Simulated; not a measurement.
```cif
data_hoal3
_symmetry_space_group_name_H-M 'Pm-3m'
_symmetry_Int_Tables_number 221
_cell_length_a 4.2149
_cell_length_b 4.2149
_cell_length_c 4.2149
_cell_angle_alpha 90.000
_cell_angle_beta 90.000
_cell_angle_gamma 90.000
_cell_volume 74.88
loop_
_atom_site_label
_atom_site_type_symbol
_atom_site_symmetry_multiplicity
_atom_site_Wyckoff_symbol
_atom_site_fract_x
_atom_site_fract_y
_atom_site_fract_z
_atom_site_occupancy
Ho1 Ho 1 a 0.00000 0.00000 0.00000 1
Al1 Al 3 c 0.50000 0.00000 0.50000 1
_calc_subject 'HoAl3: spectral function in the small cell's zone'
_calc_method 'DFT, LDA+U, plane-wave PAW, default files, scalar-relativistic'
_calc_program 'unnamed code'
_calc_settings 'cutoff 420 eV, 8×8×8 k-mesh, Fermi-Dirac occupations, smearing width 0.05 eV, collinear spin, photon energies (21.2, 150, 1486.7, 5950) eV, gaussian fwhm 0.45 eV, lorentzian fwhm at zero 0.1 eV, sample temperature 20 K, light unpolarised, analyser angle 54.7 deg from the beam (unpolarised) or the polarisation (linear), emission gaussian fwhm 0.2 eV, DOS k mesh 12×12×12, DOS method tetrahedron, spectral half width 0.2 eV, supercell matrix ([-1, 1, 1], [1, -1, 1], [1, 1, -1]), paw, starting moments 4 0 0 0 μB'
_calc_cost '1 run, 14 s in all on 4 threads of Arm Neoverse V2, shared host (the runs of this entry)'
_calc_notes 'In doubt: a part-filled 4f shell, where there is one, can sit in one of many states, so energies may not be the lowest and differences between runs may mislead; derivatives with an open 4f shell can jump between states, which bears on forces and vibrations. The run is spin-polarised, with a total moment of 4.08 μB a cell (absolute 4.13). The program’s warnings: filled band counts differ across k points, given moment on shells and stability check not made. Band theory can’t give the multiplets or the screened and unscreened peaks that open f shells show in photoemission, so the f part is a rough guide. Spin–orbit coupling is left out, which matters for the heavy atoms here.'
_calc_least_gap_of_the_main_run_on_its_meshes_and_path 'under 0.05 eV or none'
_calc_weight_of_the_stored_levels_near_the_edges_6_ev_each_way_at_most_held_by_levels_of_under_half_a_state '70 %, in 19.0 levels a point'
_calc_strongest_listed_peak_within_13_ev_of_the_zero_at_1486p7_ev '8.5 eV binding, mostly Ho 4f'
_calc_strongest_listed_peak_within_13_ev_of_the_zero_at_21p2_ev '1.6 eV binding, mostly Ho 5d'
_calc_ho_4f_centre_of_the_filled_part '-7.32 eV (10.0 states an atom)'
```

[Logs are printed without paths, hosts, clocks, repeated set-up lines and the standing remarks that a program may print on its own settings, such as how far it seeks lower states.]

[Hosts, paths, dates, database ids (printed as entryN), source tags and the programs' standing remarks are cut or masked in the printed files.]

[Maps of the electrostatic potential energy from the program leave out the sawtooth potential of an applied field or a dipole correction, so their vacuum need not be flat; work functions include it.]
